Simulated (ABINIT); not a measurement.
# Quasiparticle gap of PbI2 (P-3m1) in ABINIT

Wanted: ground state, empty states, screening and self-energy for PbI2 (P-3m1).

Calculated with ABINIT 10.8.3; PBE and many-body steps on it, plane waves.

This is a report of a sequence of runs, with most program output left out.

## 1. The starting structure

It takes space group P-3m1 (No. 164, trigonal). The conventional cell has a = 4.555 Å, b = 4.555 Å, c = 6.977 Å, α = 90.00°, β = 90.00°, γ = 120.00°. Nearest to Pb lie 6 I at 3.21 Å. I has 3 Pb at 3.21 Å nearest. Farther neighbours and most contacts between anions are not listed.

The cell and positions come from the Crystallography Open Database and are kept as given unless a step says otherwise. Spin-orbit coupling is left out unless a step names it.

## 2. Ground state

This step: ABINIT 10.8.3; DFT, PBE, plane waves, norm-conserving pseudopotentials.

The ground-state density comes first.

Input file run.abi:

```
acell 3*1.0 Angstrom
rprim 
  4.554999999978 0.000000000005 0.000000000000
  -2.277499999993 3.944745714217 0.000000000000
  0.000000000000 0.000000000000 6.977000000000
ntypat 2
znucl 82 53
natom 3
typat 1 2 2
xred 
  0.000000000000 0.000000000000 0.000000000000
  0.333333333333 0.666666666667 0.265000000000
  0.666666666667 0.333333333333 0.735000000000
pp_dirpath "pseudos"
pseudos "Pb.upf, I.upf"
ecut 34
ngkpt 3 3 4
nshiftk 1
shiftk 0 0 0
kptopt 1
chksymbreak 0
nband 41
occopt 1
tolvrs 1e-08
nstep 60
prtwf 0
optforces 0
optstress 0
indata_prefix "in"
outdata_prefix "out"
tmpdata_prefix "tmp"
```

On the command line:

```bash
OMP_NUM_THREADS=1 mpirun -n 4 abinit run.abi > log
```

It took 51 s on 4 MPI ranks of Arm Neoverse V1, shared host; peak memory 0.53 GiB; 3.4 min of CPU time.

This step gave:

```
total energy               : -22718.8735 eV
gap                        : 2.234 eV
k of the valence top       : 0, 0, 0.5
k of the conduction bottom : 0, 0, 0.5
least direct gap           : 2.234 eV
```

The gap is direct, at (0.000, 0.000, 0.500).

## 3. Bands along the symmetry lines

The cheap functional maps the bands first; the places of the edges decide which points the dearer methods must see.

Input file run.abi:

```
acell 3*1.0 Angstrom
rprim 
  4.554999999978 0.000000000005 0.000000000000
  -2.277499999993 3.944745714217 0.000000000000
  0.000000000000 0.000000000000 6.977000000000
ntypat 2
znucl 82 53
natom 3
typat 1 2 2
xred 
  0.000000000000 0.000000000000 0.000000000000
  0.333333333333 0.666666666667 0.265000000000
  0.666666666667 0.333333333333 0.735000000000
pp_dirpath "pseudos"
pseudos "Pb.upf, I.upf"
ecut 34
iscf -2
irdden 1
kptopt 0
nkpt 39
kpt 
  0.00000000 0.00000000 0.00000000
  0.12500000 0.00000000 0.00000000
  0.25000000 0.00000000 0.00000000
  0.37500000 0.00000000 0.00000000
  0.50000000 0.00000000 0.00000000
  0.45833333 0.08333333 0.00000000
  0.41666666 0.16666666 0.00000000
  0.37500000 0.25000000 0.00000000
  0.33333333 0.33333333 0.00000000
  0.25000000 0.25000000 0.00000000
  0.16666666 0.16666666 0.00000000
  0.08333333 0.08333333 0.00000000
  0.00000000 0.00000000 0.00000000
  0.00000000 0.00000000 0.12500000
  0.00000000 0.00000000 0.25000000
  0.00000000 0.00000000 0.37500000
  0.00000000 0.00000000 0.50000000
  0.12500000 0.00000000 0.50000000
  0.25000000 0.00000000 0.50000000
  0.37500000 0.00000000 0.50000000
  0.50000000 0.00000000 0.50000000
  0.45833333 0.08333333 0.50000000
  0.41666666 0.16666666 0.50000000
  0.37500000 0.25000000 0.50000000
  0.33333333 0.33333333 0.50000000
  0.25000000 0.25000000 0.50000000
  0.16666666 0.16666666 0.50000000
  0.08333333 0.08333333 0.50000000
  0.00000000 0.00000000 0.50000000
  0.50000000 0.00000000 0.50000000
  0.50000000 0.00000000 0.37500000
  0.50000000 0.00000000 0.25000000
  0.50000000 0.00000000 0.12500000
  0.50000000 -0.00000000 0.00000000
  0.33333333 0.33333333 0.50000000
  0.33333333 0.33333333 0.37500000
  0.33333333 0.33333333 0.25000000
  0.33333333 0.33333333 0.12500000
  0.33333333 0.33333333 0.00000000
istwfk *1
nband 43
nbdbuf 2
tolwfr 1e-08
nstep 40
prtwf 0
prtvol 0
indata_prefix "in"
outdata_prefix "out"
tmpdata_prefix "tmp"
```

Run time: 72 s. Hardware: 4 MPI ranks; peak memory 0.55 GiB.

This step gave:

```
gap                        : 2.234 eV
k of the valence top       : 0, 0, 0.5
k of the conduction bottom : 0, 0, 0.5
least direct gap           : 2.234 eV
```

The gap is 2.234 eV, as in the run before at this level.

Electronic bands along the path, in eV, zero at the top of the highest filled band:

| point | band 33 | band 34 | band 35 | band 36 | band 37 | band 38 | band 39 | band 40 |
| --- | --- | --- | --- | --- | --- | --- | --- | --- |
| Γ | -1.02 | -0.93 | -0.93 | -0.71 | 2.48 | 3.38 | 3.38 | 6.42 |
| halfway | -1.71 | -0.76 | -0.72 | -0.23 | 2.85 | 3.65 | 3.76 | 5.90 |
| M | -2.08 | -1.56 | -0.77 | -0.38 | 2.89 | 3.72 | 4.76 | 5.13 |
| halfway | -2.29 | -1.50 | -1.29 | -0.50 | 3.61 | 3.98 | 4.70 | 5.60 |
| K | -2.31 | -1.61 | -1.61 | -0.69 | 4.32 | 4.32 | 4.60 | 6.47 |
| halfway | -1.37 | -1.30 | -0.73 | -0.27 | 3.35 | 3.54 | 3.87 | 6.19 |
| Γ | -1.02 | -0.93 | -0.93 | -0.71 | 2.48 | 3.38 | 3.38 | 6.42 |
| halfway | -1.11 | -0.82 | -0.82 | -0.27 | 2.36 | 3.29 | 3.29 | 6.56 |
| A | -1.15 | -0.75 | -0.75 | 0.00 | 2.23 | 3.20 | 3.20 | 6.47 |
| halfway | -1.54 | -1.34 | -0.97 | -0.44 | 3.17 | 3.79 | 4.03 | 6.12 |
| L | -1.73 | -1.34 | -1.14 | -0.66 | 3.25 | 3.77 | 4.17 | 5.86 |
| halfway | -2.19 | -0.92 | -0.84 | -0.38 | 3.39 | 3.71 | 3.99 | 6.40 |
| H | -2.66 | -0.77 | -0.77 | -0.08 | 3.39 | 3.39 | 4.19 | 7.10 |
| halfway | -1.76 | -1.18 | -1.07 | -0.21 | 3.20 | 3.90 | 4.07 | 6.21 |
| A | -1.15 | -0.75 | -0.75 | 0.00 | 2.23 | 3.20 | 3.20 | 6.47 |
| jump to L | -1.73 | -1.34 | -1.14 | -0.66 | 3.25 | 3.77 | 4.17 | 5.86 |
| halfway | -1.99 | -1.12 | -0.94 | -0.73 | 3.12 | 3.94 | 4.19 | 5.47 |
| M | -2.08 | -1.56 | -0.77 | -0.38 | 2.89 | 3.72 | 4.76 | 5.13 |
| jump to H | -2.66 | -0.77 | -0.77 | -0.08 | 3.39 | 3.39 | 4.19 | 7.10 |
| halfway | -2.50 | -1.15 | -1.15 | -0.37 | 3.84 | 3.84 | 4.40 | 6.70 |
| K | -2.31 | -1.61 | -1.61 | -0.69 | 4.32 | 4.32 | 4.60 | 6.47 |

## 4. Empty states on the mesh, 3×3×2 mesh, 296 bands

The sums over transitions need many empty states on a uniform mesh; this step solves for them.

Input file run.abi:

```
acell 3*1.0 Angstrom
rprim 
  4.554999999978 0.000000000005 0.000000000000
  -2.277499999993 3.944745714217 0.000000000000
  0.000000000000 0.000000000000 6.977000000000
ntypat 2
znucl 82 53
natom 3
typat 1 2 2
xred 
  0.000000000000 0.000000000000 0.000000000000
  0.333333333333 0.666666666667 0.265000000000
  0.666666666667 0.333333333333 0.735000000000
pp_dirpath "pseudos"
pseudos "Pb.upf, I.upf"
ecut 34
ngkpt 3 3 2
nshiftk 1
shiftk 0 0 0
kptopt 1
chksymbreak 0
iscf -2
irdden 1
istwfk *1
nband 296
nbdbuf 26
tolwfr 1e-09
nstep 60
prtvol 0
indata_prefix "in"
outdata_prefix "out"
tmpdata_prefix "tmp"
```

Elapsed: 4.6 min, on 4 MPI ranks; peak memory 0.59 GiB.

Numbers from this step:

* gap: 2.234 eV
* k of the valence top: 0, 0, 0.5
* k of the conduction bottom: 0, 0, 0.5
* least direct gap: 2.234 eV
* k points computed: 6
* lowest point of the top converged band, above the valence top: 79.8763 eV

On this mesh the gap is 2.234 eV.

## 5. Screening, 3×3×2 mesh, 270 bands, screening to 130.6 eV

The RPA dielectric matrix is built and inverted for each q.

This step: RPA screening on PBE, plane waves, norm-conserving pseudopotentials.

Changes to run.abi since step 4:

```diff
@@ -21,10 +21,11 @@
 chksymbreak 0
-iscf -2
-irdden 1
 istwfk *1
-nband 296
-nbdbuf 26
-tolwfr 1e-09
-nstep 60
-prtvol 0
+occopt 1
+irdwfk 1
+optdriver 3
+nband 270
+ecuteps 4.8
+inclvkb 2
+awtr 1
+symchi 1
 indata_prefix "in"
```

It took 3.1 min on 4 MPI ranks; peak memory 2 GiB.

This step gave:

```yaml
eps_infinity_with_local_fields_on_this_mesh_along_the_program_s_q_direction: 6.090
the_same_without_local_fields: 7.559
plasma_frequency: 28.14 eV
plane_waves_in_the_screening_matrix: 439
```

Local fields lower ε∞ by 19 %. On a Γ-centred mesh this coarse the value itself is usually too large, while a short band sum pulls it down.

## 6. Self-energy, 3×3×2 mesh, 270 bands, screening to 130.6 eV

The self-energy is evaluated for the states that the input lists, and the levels follow from it, in one-shot runs by the linearised quasiparticle equation.

This step: G0W0 on PBE, plane waves, norm-conserving pseudopotentials.

Changes to run.abi since step 5:

```diff
@@ -24,8 +24,17 @@
 irdwfk 1
-optdriver 3
+optdriver 4
 nband 270
+gwcalctyp 0
+ecutsigx 34
+symsigma 1
+nkptgw 2
+kptgw 
+  0.0000000000 0.0000000000 0.5000000000
+  0.0000000000 0.0000000000 0.0000000000
+bdgw 
+  34 39
+  34 39
 ecuteps 4.8
-inclvkb 2
-awtr 1
-symchi 1
+irdscr 1
+ppmodel 1
 indata_prefix "in"
```

Run time: 49 s. Hardware: 4 MPI ranks; peak memory 1.8 GiB.

Numbers from this step:

| Quantity | Value |
| --- | --- |
| G0W0 gap on the points computed | 3.078 eV |
| starting gap on the mesh | 2.234 eV |
| k of the valence top | 0, 0, 0.5 |
| k of the conduction bottom | 0, 0, 0.5 |
| Z at the valence top | 0.803 |
| Z at the conduction bottom | 0.824 |
| least direct G0W0 gap on the computed points | 3.078 eV |

The gap on the mesh goes from 2.23 eV to 3.08 eV, a correction of +0.84 eV.

Limits: finite bands, cutoff and mesh; no spin-orbit coupling; coarse k mesh. v1 is the top filled band, c1 the lowest empty one. The levels before and after the correction (eV, zero at the valence-band top of each column):

|  | conduction bottom | valence top |
| --- | --- | --- |
| Kohn-Sham | 2.23 | 0.00 |
| G0W0 | 3.08 | 0.00 |

|  | level | energy (eV) |
| --- | --- | --- |
| Kohn-Sham | (0 0 0.5) v3-v2 | -0.752 |
| Kohn-Sham | (0 0 0.5) v1 | 0.000 |
| Kohn-Sham | (0 0 0.5) c1 | 2.234 |
| Kohn-Sham | (0 0 0.5) c2-c3 | 3.197 |
| G0W0 | (0 0 0.5) v3-v2 | -0.928 |
| G0W0 | (0 0 0.5) v1 | 0.000 |
| G0W0 | (0 0 0.5) c1 | 3.078 |
| G0W0 | (0 0 0.5) c2-c3 | 4.158 |

## 7. Where the time went

Times are wall times on 4 MPI ranks of Arm Neoverse V1, shared host, good to a factor of about two.

| step | time | share | memory (GiB) |
| --- | --- | --- | --- |
| ground state | 51 s | 8 % | 0.53 |
| bands along the symmetry lines | 72 s | 11 % | 0.55 |
| empty states on the mesh | 4.6 min | 43 % | 0.59 |
| screening | 3.1 min | 30 % | 2.0 |
| self-energy | 49 s | 8 % | 1.8 |

## 8. What came out

| Item | Value |
| --- | --- |
| PBE gap | 2.23 eV, direct |
| G0W0 gap on the mesh | 3.08 eV |
| GW settings | 3×3×2 mesh, 270 bands, screening to 130.6 eV, Godby-Needs plasmon pole |
| known limits | not at the basis limit; no spin-orbit coupling; coarse k mesh |

In words: G0W0 moves the gap on the mesh from 2.23 eV to 3.08 eV (+0.84 eV), with Z of 0.80 and 0.82 at the edges. Local fields lower the RPA ε∞ on this mesh from 7.56 to 6.09; a Γ-centred mesh this coarse tends to raise both, most where the direct gap is narrow, while a short band sum lowers them. Only 2 of the mesh's irreducible points were corrected, so a valley elsewhere could overtake. Bands and cutoff are finite, so the gap is not at the basis limit. The miss can reach some tenths of an eV and take either sign; the mesh is an error of its own. In the G0W0 run levels were corrected at 2 k points alone, so a gap called «on the mesh» is the least over those, and an edge elsewhere would be missed. The 3×3×2 mesh is coarse for this cell, which bears on the long-range parts of exchange and screening. Where an edge is built on 6p states of lead, bismuth or thallium, scalar-relativistic gaps usually stand too wide, by a few tenths to over one eV. The many-body steps are scalar-relativistic: spin-orbit coupling is not in them.

[Paths, hosts, dates, memory and timing lines, banners, echoed tables and standing remarks are left out of the program output.]

[Logs are printed without paths, hosts, clocks, repeated set-up lines and the standing remarks that a program may print on its own settings, such as how far it seeks lower states.]

[Runs of the session that timed out or met a known fault of the program may be left out.]

[Hosts, paths, dates, database ids (printed as entryN), source tags and the programs' standing remarks are cut or masked in the printed files.]

[G0W0 gaps are taken among the corrected bands and points alone; a level outside them can change the order at an edge.]

[Where the unnamed code stands beside ABINIT at settings called matched, ABINIT's density can come from a denser mesh and the files from another edition; pairs whose starting gaps differed by over 0.03 eV were left out, so agreement reads better than it is.]
